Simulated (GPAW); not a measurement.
## Sr2NCl (R-3m): the N K absorption edge

What does one-electron theory with a core hole give for the N K edge of Sr2NCl (R-3m)?

Program: GPAW 26.7.0. Level of theory: X-ray absorption from dipole matrix elements to empty bands, plane-wave PAW LDA. Results are calculated unless marked as measured.

**1. The structure**

The structure is trigonal, space group R-3m (No. 166). Conventional cell: a = 3.889 Å, b = 3.889 Å, c = 20.898 Å, α = 90.00°, β = 90.00°, γ = 120.00°. Nearest to Sr lie 3 N at 2.61 Å and 3 Cl at 3.10 Å. Cl has 6 Sr at 3.10 Å nearest. Nearest to N lie 6 Sr at 2.61 Å. Farther neighbours and most contacts between anions are not listed.

Structure file:

```cif
data_structure
_symmetry_space_group_name_H-M 'R-3m:H'
_symmetry_Int_Tables_number 166
_cell_length_a 3.8886
_cell_length_b 3.8886
_cell_length_c 20.8977
_cell_angle_alpha 90.000
_cell_angle_beta 90.000
_cell_angle_gamma 120.000
_cell_volume 273.66
loop_
_atom_site_label
_atom_site_type_symbol
_atom_site_symmetry_multiplicity
_atom_site_Wyckoff_symbol
_atom_site_fract_x
_atom_site_fract_y
_atom_site_fract_z
_atom_site_occupancy
Sr1 Sr 6 c 0.00000 0.00000 0.76920 1
Cl1 Cl 3 a 0.00000 0.00000 0.00000 1
N1 N 3 b 0.66667 0.33333 0.83333 1
```

**2. Ground state of the crystal**

The ground state comes first: it tells whether the system has a gap, which decides how the excited electron is treated.

File scf.py:

```python
import numpy as np
from ase import Atoms
from ase.parallel import parprint, paropen
from gpaw import GPAW, PW, FermiDirac, Mixer, MixerDif, setup_paths
from gpaw.test import gen
setup_paths.insert(0, '.')
gen('N', name='nch1s', xcname='LDA', corehole=(1, 0, 0), write_xml=True)
from gpaw.mpi import world
world.barrier()

atoms = Atoms('Sr2ClN',
    cell=[[1.9443, 1.12254213, 6.9659],
     [-1.9443, 1.12254213, 6.9659],
     [0, -2.24508426, 6.9659]],
    scaled_positions=[[0.7692, 0.7692, 0.7692],
     [0.2308, 0.2308, 0.2308],
     [0, 0, 0],
     [0.5, 0.5, 0.5]],
    pbc=True)
atoms.calc = calc = GPAW(legacy_gpaw=True, mode=PW(500, force_complex_dtype=True), xc='LDA', setups={3: 'nch1s'},
    kpts={'size': (7, 7, 7), 'gamma': True}, occupations=FermiDirac(0.05),
    charge=0, mixer=Mixer(0.1, 5, 50), maxiter=150,
    convergence={'density': 0.0001, 'eigenstates': 1e-6}, txt='scf.txt')
energy = atoms.get_potential_energy() + calc.get_reference_energy()
ef = calc.get_fermi_level()
out = dict(energy=energy, fermi=ef, forces=atoms.get_forces().tolist())
parprint(f'all-electron energy {energy:.4f} eV, Fermi level {ef:.4f} eV')
ev = np.array([[calc.get_eigenvalues(k, s) for k in range(len(calc.get_ibz_k_points()))] for s in range(calc.get_number_of_spins())])
out['homo'], out['lumo'], out['counts'] = ev[ev < ef].max(), ev[ev > ef].min(), sorted(set((ev < ef).sum((0, 2)).tolist()))
out['filled'] = (ev[:, 0] < ef).sum(1).tolist()
import json
with paropen('out.json', 'w') as f:
    json.dump(out, f)
```

Command:

```console
> OMP_NUM_THREADS=1 mpirun -n 2 gpaw python scf.py
```

Numbers of over 12 decimals in the logs are rounded to 6 here.

Output:

```text
Input parameters:
  convergence: {density: 0.0001,
                eigenstates: 1e-06}
  kpts: {gamma: True,
         size: (7, 7, 7)}
  maxiter: 150
  mixer: {backend: pulay,
          beta: 0.1,
          method: separate,
          nmaxold: 5,
          weight: 50}
  mode: {ecut: 500.0,
         force_complex_dtype: True,
         name: pw}
  occupations: {fixmagmom: False,
                name: fermi-dirac,
                width: 0.05}
  setups: {3: nch1s}

Initialize ...

[... PAW data sets ...]

Reference energy: -186783.474204  # eV

Spin-paired calculation

[... convergence settings ...]
Symmetries present (total): 4
  [... symmetry matrices ...]

343 k-points: 7 x 7 x 7 Monkhorst-Pack grid
100 k-points in the irreducible part of the Brillouin zone
       k-points in crystal coordinates                weights
   0:     0.00000000    0.00000000    0.00000000          1/343
   1:     0.00000000    0.00000000    0.14285714          2/343
   2:     0.00000000    0.00000000    0.28571429          2/343
   3:     0.00000000    0.00000000    0.42857143          2/343
   4:     0.14285714   -0.14285714    0.00000000          2/343
   5:     0.14285714   -0.14285714    0.14285714          4/343
   6:     0.14285714   -0.14285714    0.28571429          4/343
   7:     0.14285714   -0.14285714    0.42857143          4/343
   8:     0.14285714    0.00000000   -0.42857143          4/343
   9:     0.14285714    0.00000000   -0.28571429          4/343
          ...
  99:     0.42857143    0.42857143    0.42857143          2/343

Wave functions: Plane wave expansion
  Cutoff energy: 500.000 eV
  Number of coefficients (min, max): 2294, 2329
  Pulay-stress correction: 0.000000 eV/Ang^3 (de/decut=0.000000)
  Using FFTW library
  Wavefunction extrapolation:
    Improved wavefunction reuse through dual PAW basis

Occupation numbers: Fermi-Dirac:
  width: 0.0500  # eV

Eigensolver
   Davidson(niter=2)

Densities:
  Coarse grid: 40*40*40 grid
  Fine grid: 80*80*80 grid
  Total Charge: 0.000000

Density mixing:
  Method: separate
  Backend: pulay
  Linear mixing parameter: 0.1
  old densities: 5
  Width of damping distribution: 1.1
  Damping of long wavelength oscillations: 50

[... Hamiltonian set-up ...]
Number of atoms: 4
Number of atomic orbitals: 18
Number of bands in calculation: 18
Number of valence electrons: 32
Bands to converge: occupied

... initialized

Initializing position-dependent things.

Density initialized from atomic densities
Creating initial wave functions:
  18 bands from LCAO basis set

       Sr

       N

       Sr

       Cl

Atomic positions and initial magnetic moments

Positions:
   0 Sr    -0.000000    0.000000   16.074511    ( 0.0000,  0.0000,  0.0000)
   1 Sr    -0.000000    0.000000    4.823189    ( 0.0000,  0.0000,  0.0000)
   2 Cl     0.000000    0.000000    0.000000    ( 0.0000,  0.0000,  0.0000)
   3 N      0.000000    0.000000   10.448850    ( 0.0000,  0.0000,  0.0000)

Unit cell:
           periodic     x           y           z      points  spacing
  1. axis:    yes    1.944300    1.122542    6.965900    40     0.0831
  2. axis:    yes   -1.944300    1.122542    6.965900    40     0.0831
  3. axis:    yes    0.000000   -2.245084    6.965900    40     0.0831

  Lengths:   7.318754   7.318754   7.318754
  Angles:   30.812343  30.812343  30.812343

Effective grid spacing dv^(1/3) = 0.1125

iter:   1   -24.635037
iter:   2   -22.331618   -0.59  -0.98
iter:   3   -21.032014   -0.33  -1.11
iter:   4   -21.005825   -1.91  -1.35
iter:   5   -20.928676   -2.07  -1.46
iter:   6   -21.041336   -1.11  -1.94
iter:   7   -20.894522   -1.48  -1.78
iter:   8   -20.895088   -2.94  -2.13
iter:   9   -20.911749   -2.54  -2.55
iter:  10   -20.893438   -2.27  -2.22
iter:  11   -20.893999   -3.28  -3.32
iter:  12   -20.893846c  -4.72  -3.26
iter:  13   -20.893844c  -5.02  -3.52
iter:  14   -20.893859c  -5.07  -3.61
iter:  15   -20.893844c  -5.64  -3.67
iter:  16   -20.893851c  -5.21  -4.17c
iter:  17   -20.893845c  -5.40  -3.90
iter:  18   -20.893845c  -6.64c -4.30c

Converged after 18 iterations.

Dipole moment: (0.000000, -0.000000, -0.000000) |e|*Ang

Energy contributions relative to reference atoms: (reference = -186783.474204)

Kinetic:        +12.225949
Potential:       -6.903699
External:        +0.000000
XC:             -25.561716
Entropy (-ST):   -0.000000
Local:           -0.654379
SIC:             +0.000000
--------------------------
Free energy:    -20.893845
Extrapolated:   -20.893845

Showing only first 2 kpts
 Kpt  Band  Eigenvalues  Occupancy
  0    14      5.05202    2.00000
  0    15      5.05202    2.00000
  0    16      7.07163    0.00000
  0    17      8.63642    0.00000

  1    14      4.72997    2.00000
  1    15      5.07981    2.00000
  1    16      7.81894    0.00000
  1    17      8.71424    0.00000

Fermi level: 6.18883

Gap: 1.815 eV
Transition (v -> c):
  (s=0, k=71, n=15, [0.43, -0.14, 0.43]) -> (s=0, k=71, n=16, [0.43, -0.14, 0.43])
No difference between direct/indirect transitions

Forces in eV/Ang:
  0 Sr    0.00000    0.00000    0.11624
  1 Sr    0.00000   -0.00000   -0.11624
  2 Cl    0.00000    0.00000    0.00000
  3 N     0.00000    0.00000    0.00000
Scalar-relativistic atomic LDA calculation for N (Nitrogen, Z=7)
Core hole in 1s state (1s occupation: 2.0)
300 radial gridpoints.
|------------------------------------------------|
|------------------------------------------------|
[... the atom generator's iteration count ...]

Energy contributions:
-------------------------
Kinetic:      +53.816217
XC:            -6.142385
Potential:   -101.727472
-------------------------
Total:        -54.053639

state      eigenvalue         ekin         rmax
-----------------------------------------------
1s^2.0 :   -14.019608    21.782698        0.149
2s^2.0 :    -0.676924     2.368146        1.016
2p^3.0 :    -0.265967     1.838177        0.965
-----------------------------------------------
(units: Bohr and Hartree)

Generating PAW setup
Kinetic energy of the core from tauc = 43.592016
Cutoffs:
rc(s)=1.140
rc(p)=1.000
rc(d)=1.090
rc(vbar)=1.120
rc(comp)=1.090
rc(nct)=1.140

Kinetic energy of the core states: 43.565395
Charge: 0.0
Core electrons: 2.0
Valence electrons: 5.0
Pseudo-core charge: 0.013034
Shape function alpha=8.417
Pseudo-electron charge 5.012684
state    eigenvalue         norm
--------------------------------
2s(2) :    -0.676924     1.071713
*s    :     0.323076
2p(3) :    -0.265967     0.952074
*p    :     0.734033
*d    :     0.000000
--------------------------------

Diagonalizing with gridspacing h=0.050

state   all-electron     PAW
-------------------------------
2s:      -0.676924    -0.677975
2p:      -0.265967    -0.268121
*d:                    0.048644
*f:                    0.076426
-------------------------------
all-electron energy -186804.3680 eV, Fermi level 6.1888 eV
```

Elapsed: 1.8 min, on 2 MPI ranks of Arm Neoverse V2, shared host; peak memory 0.29 GiB; 3.6 min of CPU time.

The mesh shows a gap of 1.82 eV, so the hole is first treated in a charged cell, without the excited electron.

**3. Spectrum without a core hole, N atom 4**

This cheap baseline ignores the attraction of the hole: it shows the absorber's empty states as they are in the ground state. The data set with a hole of occupation 0 only carries the core orbital.

The absorber has 6 Sr at 2.61 Å (octahedral, site symmetry -3m).

File xas.py:

```python
import numpy as np
from ase import Atoms
from ase.parallel import parprint, paropen
from gpaw import GPAW, PW, FermiDirac, Mixer, MixerDif, setup_paths
from gpaw.test import gen
setup_paths.insert(0, '.')
gen('N', name='nch1s', xcname='LDA', corehole=(1, 0, 0), write_xml=True)
from gpaw.mpi import world
world.barrier()

atoms = Atoms('Sr2ClN',
    cell=[[1.9443, 1.12254213, 6.9659],
     [-1.9443, 1.12254213, 6.9659],
     [0, -2.24508426, 6.9659]],
    scaled_positions=[[0.7692, 0.7692, 0.7692],
     [0.2308, 0.2308, 0.2308],
     [0, 0, 0],
     [0.5, 0.5, 0.5]],
    pbc=True)
atoms.calc = calc = GPAW(legacy_gpaw=True, mode=PW(500, force_complex_dtype=True), xc='LDA', setups={3: 'nch1s'},
    kpts={'size': (7, 7, 7), 'gamma': True}, occupations=FermiDirac(0.02),
    charge=0, mixer=Mixer(0.1, 5, 50), maxiter=150,
    convergence={'density': 0.0001, 'eigenstates': 1e-6}, txt='scf.txt')
energy = atoms.get_potential_energy() + calc.get_reference_energy()
ef = calc.get_fermi_level()
out = dict(energy=energy, fermi=ef, forces=atoms.get_forces().tolist())
parprint(f'all-electron energy {energy:.4f} eV, Fermi level {ef:.4f} eV')
ev = np.array([[calc.get_eigenvalues(k, s) for k in range(len(calc.get_ibz_k_points()))] for s in range(calc.get_number_of_spins())])
out['homo'], out['lumo'], out['counts'] = ev[ev < ef].max(), ev[ev > ef].min(), sorted(set((ev < ef).sum((0, 2)).tolist()))
out['filled'] = (ev[:, 0] < ef).sum(1).tolist()

from ase.units import Ha
from gpaw.xas import dipole_matrix_elements
nb = int(calc.get_number_of_electrons() / 2) + 57
top, nb = nb, nb + 8 + nb // 12
nscf = calc.fixed_density(kpts={'size': (6, 6, 6), 'gamma': True}, nbands=nb,
    convergence={'bands': top, 'eigenstates': 1e-5}, maxiter=60, txt='nscf.txt')
cell = atoms.cell.array
ops = [cell.T @ U.T @ np.linalg.inv(cell.T) for U in nscf.wfs.kd.symmetry.op_scc]
filled = [16]  # bands filled in the ground state, by spin
E = np.arange(-25, 34, 0.1)
fwhm = np.interp(E, [4, 25], [0.9, 3.5])
Y, X, zero, highest = 0, 0, 1e9, 1e9
for spin in range(nscf.get_number_of_spins()):
    wfs = nscf.wfs
    A = dipole_matrix_elements(wfs.setups[3])
    eps = np.zeros((wfs.kd.nibzkpts, nb))
    d = np.zeros((3, A.shape[1], wfs.kd.nibzkpts, nb), complex)
    for kpt in wfs.kpt_u:
        if kpt.s == spin and 3 in kpt.P_ani:
            eps[kpt.k] = kpt.eps_n * Ha
            d[:, :, kpt.k] = (kpt.weight * wfs.nspins / 2) ** 0.5 * np.inner(A, kpt.P_ani[3])
    world.sum(eps)
    world.sum(d)
    T = np.einsum('amkn,bmkn->abkn', d, d.conj()).real
    T = sum(np.einsum('ai,ijkn,bj->abkn', R, T, R) for R in ops) / len(ops)
    empty = np.ones_like(eps, bool) & (np.arange(nb) >= filled[spin])
    zero, highest = min(zero, eps[empty].min()), min(highest, eps[:, top - 1].min())
    lines = [(eps, T, empty)] if spin == 0 else lines + [(eps, T, empty)]
for eps, T, empty in lines:
    f = np.einsum('aakn->akn', T).reshape(3, -1)
    x = eps.ravel() - zero
    w = np.interp(x, E, fwhm) / 2.35482
    g = np.exp(-0.5 * ((E[:, None] - x) / w) ** 2) / (w * (2 * np.pi) ** 0.5)
    Y = Y + (f * empty.ravel()) @ g.T
    X = X + (f * ~empty.ravel()) @ g.T
out.update(E=E.round(2).tolist(), xas=Y.tolist(), xes=X.tolist(), zero=zero, valid=highest - zero, nk=len(eps), nb=nb)
for i in range(0, len(E), 10):
    parprint(f'{E[i]:7.2f}', *(f'{v:10.3e}' for v in Y[:, i]))
import json
with paropen('out.json', 'w') as f:
    json.dump(out, f)
```

Command:

```console
> OMP_NUM_THREADS=1 mpirun -n 2 gpaw python xas.py
```

Output:

```text
Input parameters:
  convergence: {density: 0.0001,
                eigenstates: 1e-06}
  kpts: {gamma: True,
         size: (7, 7, 7)}
  maxiter: 150
  mixer: {backend: pulay,
          beta: 0.1,
          method: separate,
          nmaxold: 5,
          weight: 50}
  mode: {ecut: 500.0,
         force_complex_dtype: True,
         name: pw}
  occupations: {fixmagmom: False,
                name: fermi-dirac,
[...]
*p    :     0.734033
*d    :     0.000000
--------------------------------

Diagonalizing with gridspacing h=0.050

state   all-electron     PAW
-------------------------------
2s:      -0.676924    -0.677975
2p:      -0.265967    -0.268121
*d:                    0.048644
*f:                    0.076426
-------------------------------
all-electron energy -186804.3680 eV, Fermi level 6.4646 eV
[...]
32.00  1.073e-04  1.073e-04  8.913e-05
  33.00  1.015e-04  1.015e-04  9.192e-05
[key lines of the parts left out:]
Converged after 18 iterations.
Dipole moment: (0.000000, -0.000000, -0.000000) |e|*Ang
Free energy:    -20.893845
Fermi level: 6.46464
```

Run time: 4.7 min. Hardware: 2 MPI ranks; peak memory 0.51 GiB.

The N K spectrum, N atom 4, no core hole (energy from the lowest empty level; intensity scaled to a mean of 1 over the first 20 eV; polarised curves are means over the symmetry-equivalent atoms):

```csv
E (eV),isotropic,ε ⊥ c,ε ∥ c
-2.00,0.00,0.00,0.00
-1.25,0.00,0.00,0.00
-0.50,0.00,0.00,0.00
0.25,0.06,0.05,0.09
1.00,0.32,0.28,0.38
1.75,0.64,0.46,1.00
2.50,1.53,1.36,1.87
3.25,2.26,2.01,2.76
4.00,1.27,1.33,1.16
4.75,1.34,1.37,1.29
5.50,1.59,1.56,1.63
6.25,1.72,1.75,1.65
7.00,1.82,1.83,1.80
7.75,1.15,1.14,1.17
8.50,0.75,0.78,0.70
9.25,0.91,0.94,0.85
10.00,1.05,1.15,0.85
10.75,1.11,1.34,0.65
11.50,1.12,1.31,0.74
12.25,1.04,1.05,1.03
13.00,0.91,0.79,1.16
13.75,0.79,0.66,1.05
14.50,0.69,0.61,0.85
15.25,0.63,0.58,0.72
16.00,0.62,0.60,0.67
16.75,0.65,0.65,0.65
17.50,0.68,0.69,0.65
18.25,0.69,0.70,0.65
19.00,0.68,0.70,0.65
19.75,0.69,0.72,0.64
20.50,0.75,0.79,0.67
21.25,0.82,0.86,0.75
22.00,0.87,0.88,0.85
22.75,0.85,0.83,0.91
23.50,0.79,0.73,0.91
24.25,0.71,0.65,0.84
25.00,0.65,0.61,0.74
25.75,0.61,0.59,0.66
26.50,0.59,0.59,0.61
27.25,0.59,0.59,0.58
28.00,0.59,0.60,0.56
28.75,0.60,0.63,0.55
29.50,0.62,0.67,0.53
30.25,0.63,0.69,0.52
```

Main maxima below 24 eV (height): 3.1 eV (2.30), 6.8 eV (1.87), 11.2 eV (1.13) and 22.2 eV (0.87). A K edge sees empty p states on the absorber.

The same matrix elements for filled bands give the N K emission of N atom 4 (ground-state approximation; energy from the lowest empty level, largest value 1):

```csv
E (eV),emission
-24.00,0.00
-23.25,0.00
-22.50,0.00
-21.75,0.00
-21.00,0.00
-20.25,0.00
-19.50,0.00
-18.75,0.00
-18.00,0.00
-17.25,0.00
-16.50,0.00
-15.75,0.00
-15.00,0.00
-14.25,0.00
-13.50,0.00
-12.75,0.00
-12.00,0.00
-11.25,0.00
-10.50,0.00
-9.75,0.00
-9.00,0.00
-8.25,0.00
-7.50,0.00
-6.75,0.00
-6.00,0.00
-5.25,0.00
-4.50,0.00
-3.75,0.01
-3.00,0.21
-2.25,0.90
-1.50,0.53
-0.75,0.01
0.00,0.00
0.75,0.00
1.50,0.00
2.25,0.00
3.00,0.00
```

Emission maxima: -2.0 eV (1.00).

**4. Supercell without a hole, the energy reference**

The photon energy needs a difference of total energies, so the cell and mesh of the coming hole run are first run without a hole.

Edit scf.py of step 2 so:

```diff
@@ -10,13 +10,21 @@
 
-atoms = Atoms('Sr2ClN',
-    cell=[[1.9443, 1.12254213, 6.9659],
-     [-1.9443, 1.12254213, 6.9659],
-     [0, -2.24508426, 6.9659]],
-    scaled_positions=[[0.7692, 0.7692, 0.7692],
-     [0.2308, 0.2308, 0.2308],
+atoms = Atoms('Sr6Cl3N3',
+    cell=[[-5.8329, -3.36762639, 0],
+     [5.8329, -3.36762639, 0],
+     [1.9443, 1.12254213, 6.9659]],
+    scaled_positions=[[0.7692, 0, 0.3076],
+     [0.43586667, 0.33333333, 0.3076],
+     [0.10253333, 0.66666667, 0.3076],
+     [0.2308, 0, 0.6924],
+     [0.89746667, 0.33333333, 0.6924],
+     [0.56413333, 0.66666667, 0.6924],
      [0, 0, 0],
-     [0.5, 0.5, 0.5]],
+     [0.66666667, 0.33333333, 0],
+     [0.33333333, 0.66666667, 0],
+     [0.5, 0, 0.5],
+     [0.16666667, 0.33333333, 0.5],
+     [0.83333333, 0.66666667, 0.5]],
     pbc=True)
-atoms.calc = calc = GPAW(legacy_gpaw=True, mode=PW(500, force_complex_dtype=True), xc='LDA', setups={3: 'nch1s'},
-    kpts={'size': (7, 7, 7), 'gamma': True}, occupations=FermiDirac(0.05),
+atoms.calc = calc = GPAW(legacy_gpaw=True, mode=PW(500, force_complex_dtype=True), xc='LDA', setups={9: 'nch1s'},
+    kpts={'size': (3, 3, 2), 'gamma': True}, occupations=FermiDirac(0.02),
     charge=0, mixer=Mixer(0.1, 5, 50), maxiter=150,
```

Command:

```console
> OMP_NUM_THREADS=1 mpirun -n 2 gpaw python scf.py
```

Output:

```text
Input parameters:
  convergence: {density: 0.0001,
                eigenstates: 1e-06}
  kpts: {gamma: True,
         size: (3, 3, 2)}
  maxiter: 150
  mixer: {backend: pulay,
          beta: 0.1,
          method: separate,
          nmaxold: 5,
          weight: 50}
  mode: {ecut: 500.0,
         force_complex_dtype: True,
         name: pw}
  occupations: {fixmagmom: False,
                name: fermi-dirac,
[...]
2s(2) :    -0.676924     1.071713
*s    :     0.323076
2p(3) :    -0.265967     0.952074
*p    :     0.734033
*d    :     0.000000
--------------------------------

Diagonalizing with gridspacing h=0.050

state   all-electron     PAW
-------------------------------
2s:      -0.676924    -0.677975
2p:      -0.265967    -0.268121
*d:                    0.048644
*f:                    0.076426
-------------------------------
all-electron energy -560413.1018 eV, Fermi level 6.4966 eV
[key lines of the parts left out:]
Converged after 17 iterations.
Dipole moment: (-0.000000, 0.000000, -0.000000) |e|*Ang
Free energy:    -62.679150
Fermi level: 6.49655
```

Wall time 46 s (2 MPI ranks); peak memory 0.32 GiB; 91 s of CPU time.

Reference energy: -560413.102 eV with the cores included.

(Part 1 of 2 ends here.)

[Banner, clock and machine lines of the logs are left out without a mark of their own.]

[Logs are printed without paths, hosts, clocks, repeated set-up lines and the standing remarks that a program may print on its own settings, such as how far it seeks lower states.]

[Hosts, paths, dates, database ids (printed as entryN), source tags and the programs' standing remarks are cut or masked in the printed files.]

[Lists of maxima count a maximum above −3 eV only where it reaches 4 % of the highest in the window and stands out from its surroundings by 2 % of it (1.5 % where it reaches 55 %); shoulders and weaker maxima are passed over, and of the rest the first, up to two pre-edge ones and the few strongest are named.]
